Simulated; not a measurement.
# V_Cl in ThCl4 (I4_1/amd), charge +1, part 3 of 3

How does the lattice of ThCl4 (I4_1/amd) respond to V_Cl at charge +1, and which states lie at the filling edge? The model is a cell of 40 host atoms with 1 Cl taken out.

Plane-wave PAW DFT, PBEsol; relaxation and single points of a defect supercell at fixed charge in a uniform background.

So far. Step 3 (Single point on the relaxed structure): Under PBEsol at the first k-point of a 2×2×2 shifted mesh, the highest filled state is spread over 26 of 39 atoms, and the lowest empty one, 3.79 eV above it, is spread over 4 of 39 atoms.

**5. One more run at this charge**

Level of this step: plane-wave DFT, PBEsol; single point of a charged defect supercell on the structure relaxed with PBEsol, settings changed.

The same structure is run with another model, to see what that does to the forces and levels; the change is named below.

Input file qp1.try2/input.yaml:

```yaml
crystal:
  lattice:
    - [0.0, 8.44763865, 7.49706721]
    - [8.44763865, 0.0, 7.49706721]
    - [8.44763865, 8.44763865, 0.0]
  atoms:
    - { symbol: Th, position: [0.1192124, 0.62710199, 0.87718286] }
    - { symbol: Th, position: [0.37790795, 0.88021599, 0.11867636] }
[... 1 atom line left out ...]
    - { symbol: Th, position: [0.91237265, 0.38073763, 0.61846739] }
[... 2 atom lines left out ...]
    - { symbol: Th, position: [0.46981569, 0.50214189, 0.4983918] }
[... 4 atom lines left out ...]
    - { symbol: Cl, position: [0.23487302, 0.42917816, 0.75711467] }
[... 2 atom lines left out ...]
    - { symbol: Cl, position: [1.00332046, 0.18692948, 0.50529846] }
[... 1 atom line left out ...]
    - { symbol: Cl, position: [0.36392515, 0.69832947, 0.61278839] }
    - { symbol: Cl, position: [0.6302404, 0.95193005, 0.86609667] }
[... 4 atom lines left out ...]
    - { symbol: Cl, position: [0.71272864, 0.49068408, 0.50581194] }
[... 5 atom lines left out ...]
    - { symbol: Cl, position: [0.44822913, 0.13152926, 0.05000463] }
    - { symbol: Cl, position: [0.66980086, 0.39426511, 0.29505609] }
[... 4 atom lines left out ...]
    - { symbol: Cl, position: [0.80870099, 0.145415, 0.86137363] }
[... 1 atom line left out ...]
    - { symbol: Cl, position: [0.45526765, 0.22212844, 0.59262259] }
    - { symbol: Cl, position: [0.69619876, 0.49903351, 0.80789543] }
    - { symbol: Cl, position: [0.92263536, 0.75115418, 0.06811411] }
  host:
    repeats: [1, 1, 1]
    atoms:
      - { symbol: Th, position: [0.125, 0.625, 0.875] }
      - { symbol: Th, position: [0.375, 0.875, 0.125] }
      # ... 38 more atoms of the perfect host
total_charge: 1
basis:
  ecutwfc: 420
  xc_grid: 2
hamiltonian:
  xc: pbesol
  hubbard: { sites: [{ species: Th, l: f, u_eff: 3.0 }], double_counting: fll }
kpoints:
  mp_grid: { grid: [1, 1, 1] }
scf:
  occupations: { method: fixed }
  max_iter: 60
output:
  forces: true
  eigenvalues: true
  charged_corrections:
    epsilon: [4.06, 4.06, 3.65]
    static_epsilon: [11.69, 11.69, 6.61]
    defect_position: [0.620679, 0.30619, 0.69381]
```

The run is started by

```bash
$ dft run input.yaml --threads 4 --pin off --max-ram 7536MiB --backend cpu --events-out ev --progress --plain --runs-dir out
```

Numbers of over 12 decimals in the logs are rounded to 6 here.

Log:

```text
[...]
Cl: projections on atomic orbitals take those of the free atom [Ne] 3s2 3p5, of charge +0.00 (hamiltonian.pseudopotentials.projection_atoms); the dataset's partial waves leave at most 2.1e-7 of an orbital's norm unspanned inside its sphere
[...]
Crystal: 39 atoms, lattice volume = 1070.020 Å³
Basis set: ecut = 420 eV, 20853 PW (Γ), exchange–correlation on 160×160×160 points (8 copies of the dense FFT grid, shifted against one another)
Bands: 195, of which v1, the nominal top of the filled ones, is band 156 counted from 1 (155 counted from 0)
Symmetry: 1 space group operations
[...]
k-points: 1
[...]
SCF iter   1: F=—  HF=-137433.490781 eV  |F-HF|=—  |Δ(HF+E_count)|=         —  Δρ=4.66e-2  dr2=7.65e1  ethr=3.10e-3  ⟨swp⟩=4.0  Hψ=672  notcnv=0  defer=16
[...]
SCF iter  10: F=-137417.757529 eV  HF=-137417.757529 eV  |F-HF|=5.03e-8  |Δ(HF+E_count)|=   1.25e-6  Δρ=1.88e-6  dr2=7.19e-8  ethr=3.21e-11  ⟨swp⟩=22.0  Hψ=1480  notcnv=0
SCF 1 converged in 10 iterations: F = -137417.757529 eV  dr2 = 7.19e-8
[...]
SCF converged after 10 iterations
Free energy (F): -137417.757529 eV
[...]
Internal energy: -137417.757529 eV  (E = F + TS)
E sigma→0 (E₀):  -137417.757529 eV
Fermi energy:    4.001844 eV
[...]
--- Forces (eV/Å), atoms counted from 1 ---
  atom   1  Th     0.01014771     0.01362829    -0.00595075
  atom   2  Th    -0.02847242     0.04411607    -0.01629372
  [... 1 atom left out ...]
  atom   4  Th     0.03293604    -0.04433012     0.03875353
  [... 2 atoms left out ...]
  atom   7  Th     0.01449326     0.09623334    -0.09392349
  [... 4 atoms left out ...]
  atom  12  Cl    -0.08936739     0.00319805    -0.13006118
  [... 2 atoms left out ...]
  atom  15  Cl    -0.11163695    -0.01440817    -0.12148403
  [... 2 atoms left out ...]
  atom  18  Cl     0.12343495    -0.00400180     0.10791656
  [... 4 atoms left out ...]
  atom  23  Cl    -0.00899801    -0.05186643     0.04784163
  [... 5 atoms left out ...]
  atom  29  Cl    -0.12118312    -0.01044319     0.11152426
  [... 5 atoms left out ...]
  atom  35  Cl     0.00071919    -0.09654729    -0.12984716
  [... 1 atom left out ...]
  atom  37  Cl     0.07816720     0.04906177    -0.11955755
  atom  38  Cl     0.11174193    -0.01146571    -0.11529441
  [... 1 atom left out ...]
  max |Σ_I F_I| component: 9.16e-5 eV/Å
[...]
--- Band table (eV) ---
[...]
Occupation matrices written to <dir>
```

Run time: 9.3 s. Hardware: 4 threads of Arm Neoverse V1, shared host; peak memory 1.1 GiB; 34 s of CPU time.

The change under test: hamiltonian.hubbard. Keys that steer the run, such as step limits, occupations and the start, can differ too, as the input shows.

With another functional, other potentials or another cell content the total energies don't compare. The largest force component is 0.177 eV/Å, against 0.013 at the end of the first run.

From the caveats of place-levels on the PBEsol run of this state at a 2×2×2 shifted mesh, each cut to its opening words:

- charge +1: it parts from the run at its places by a charge that spreads by about 4 Å along one vector (1.6 Å or more is wide), by its potential at epsilon [4.06, 4.06, [...]
- charge +1: the far atoms show a dipole or second moment of the defect's charge, for which the correction takes or leaves out 0.103 eV: further moments aren't read, and [...]
- charge +1: its displacements don't fall off away from the defect: farther atoms stand 0.095 Å off the host's places

**6. Outcome**

- charge: +1
- total moment: none, the run has no spin polarisation
- energy gained in the first finished relaxation of this state as set up: 1.72 eV, from the randomly displaced start
- largest displacement from the ideal sites: 0.95 Å
- atoms nearest to the centre: Cl 2.23, Th 2.94, Cl 3.01, Th 3.30, Cl 3.32, Cl 3.38, Cl 3.40 Å
- highest filled state at the first k-point: spread over 26 of 39 atoms
- lowest empty state at the first k-point: 3.79 eV above it, spread over 4 of 39 atoms

What this shows: At charge +1 the cell relaxes by 1.72 eV from its start (a figure that depends in part on that start) in its first finished relaxation; after the last one (PBEsol) atoms stand up to 0.95 Å from the ideal sites; at the first k-point the highest filled state is spread over 26 of 39 atoms and the lowest empty one lies 3.79 eV above it. place-levels (PBEsol) holds charge +1 at 0 μB, and puts (+1/0) at 3.61 eV above the valence top, with a gap of 3.72 eV. The energy fell by 1.720 eV from the randomly displaced start; against the sites as typed, Cl23 ends farthest off, by 0.95 Å, once the mean shift is taken out. Against a neutral run at the same places, place-levels reads the difference in charge as wide (4.04 Å where it is widest against the cell, wide from 1.62 Å); the carrier so read can be that of either run. With the change (free moment) the relaxation ends 0.000 eV above the first, level with it. Limits: PBEsol makes the gap too small and tends to spread out bound carriers; spin–orbit coupling, which can matter with heavy atoms, is left out.

[Logs are printed without paths, hosts, clocks, repeated set-up lines and the standing remarks that a program may print on its own settings, such as how far it seeks lower states.]

[Hosts, paths, dates, database ids (printed as entryN), source tags and the programs' standing remarks are cut or masked in the printed files.]

[A defect's name tells the site on which it was built; relaxed atoms can leave that site.]

[For some hosts the program warned that the k-mesh of the response run may be too coarse for force constants and the static dielectric constant; such warnings are not shown here.]
